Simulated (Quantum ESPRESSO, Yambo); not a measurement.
Related calculations, starting from YVO4 (I4_1/amd).

The structure is tetragonal, space group I4_1/amd (No. 141). Conventional cell: a = 7.118 Å, b = 7.118 Å, c = 6.289 Å, α = 90.00°, β = 90.00°, γ = 90.00°. Y has 8 O at 2.30 to 2.43 Å nearest. Nearest to V lie 4 O at 1.71 Å. Nearest to O lie 1 V at 1.71 Å and 2 Y at 2.30 to 2.43 Å. Farther neighbours and most contacts between anions are not listed.

```
Y V O
1.0
    -3.55915    3.55915    3.14465
     3.55915   -3.55915    3.14465
     3.55915    3.55915   -3.14465
Y V O
2 2 8
Direct
  0.75000 0.25000 0.50000
  0.00000 0.00000 0.00000
  0.50000 0.50000 0.00000
  0.25000 0.75000 0.50000
  0.51000 0.32580 0.18420
  0.07580 0.39160 0.31580
  0.14160 0.32580 0.81580
  0.07580 0.76000 0.68420
  0.24000 0.92420 0.31580
  0.67420 0.49000 0.81580
  0.60840 0.92420 0.68420
  0.67420 0.85840 0.18420
```

The cell and positions come from the Crystallography Open Database and are kept as given unless a step says otherwise.

Gaps on the mesh. One mesh (4×4×4), Godby-Needs plasmon pole, 157 bands in every cell; hydrostatic strain per length. Fractional positions are the same in all cells, though this structure has free coordinates, so these are clamped-ion slopes. Program: Yambo 5.3.0.

```tsv
run	strain (%)	PBEsol gap (eV)	G0W0 gap (eV)
-2 %	-2	3.133	5.506
-1 %	-1	3.031	5.384
+0 %	0	2.931	5.264
+2 %	2	2.736	5.024
```

Fit the last column against the strain by a parabola and predict the withheld run, +1 % (strain = 1). How good is the prediction?

A parabola y = a + b x + c x² by least squares on 4 rows; the slopes between neighbouring rows, -0.1223, -0.1200 and -0.1200 eV per %, rise and fall, which is numerical noise more than curvature, so slope and curvature are rough.

G0W0: 5.263 −0.1205 x +0.00035 x² eV, with an r.m.s. residual of 0.000 eV. It predicts 5.143 eV; the run gave 5.142 eV, a miss of −0.001 eV, 0 % of the range of the series. The prediction is good.

At zero strain the slopes are −99 (PBEsol) and −121 (G0W0) meV per %. A change of 1 % in length is 3 % in volume, so the volume deformation potential of this gap is -4.02 eV in G0W0.

Limits: not at the basis limit; no spin polarisation; no spin-orbit coupling.

Measured cost of this study's runs, whether or not they are used above (PBEsol, YVO4, 12 atoms, k-mesh 4×4×4, cutoff 76 Ry), on shared hosts:

| program | run | bands | hardware | runs | wall time |
| --- | --- | --- | --- | --- | --- |
| Quantum ESPRESSO's pw.x | SCF | – | 8 MPI ranks of Arm Neoverse V2 | 5 | 32 to 39 s each |
| Quantum ESPRESSO's pw.x | states at fixed density | 157 | 8 MPI ranks of Arm Neoverse V2 | 5 | 30 to 34 s each |

Each time is that of one step. Some steps read the files of earlier runs, which need not all be listed here.

[Paths, hosts, dates, memory and timing lines, banners, echoed tables and standing remarks are left out of the program output.]

[Logs are printed without paths, hosts, clocks, repeated set-up lines and the standing remarks that a program may print on its own settings, such as how far it seeks lower states.]

[Runs of the session that timed out or met a known fault of the program may be left out.]

[Hosts, paths, dates, database ids (printed as entryN), source tags and the programs' standing remarks are cut or masked in the printed files.]

[This study's Quantum ESPRESSO runs used version 7.5.]
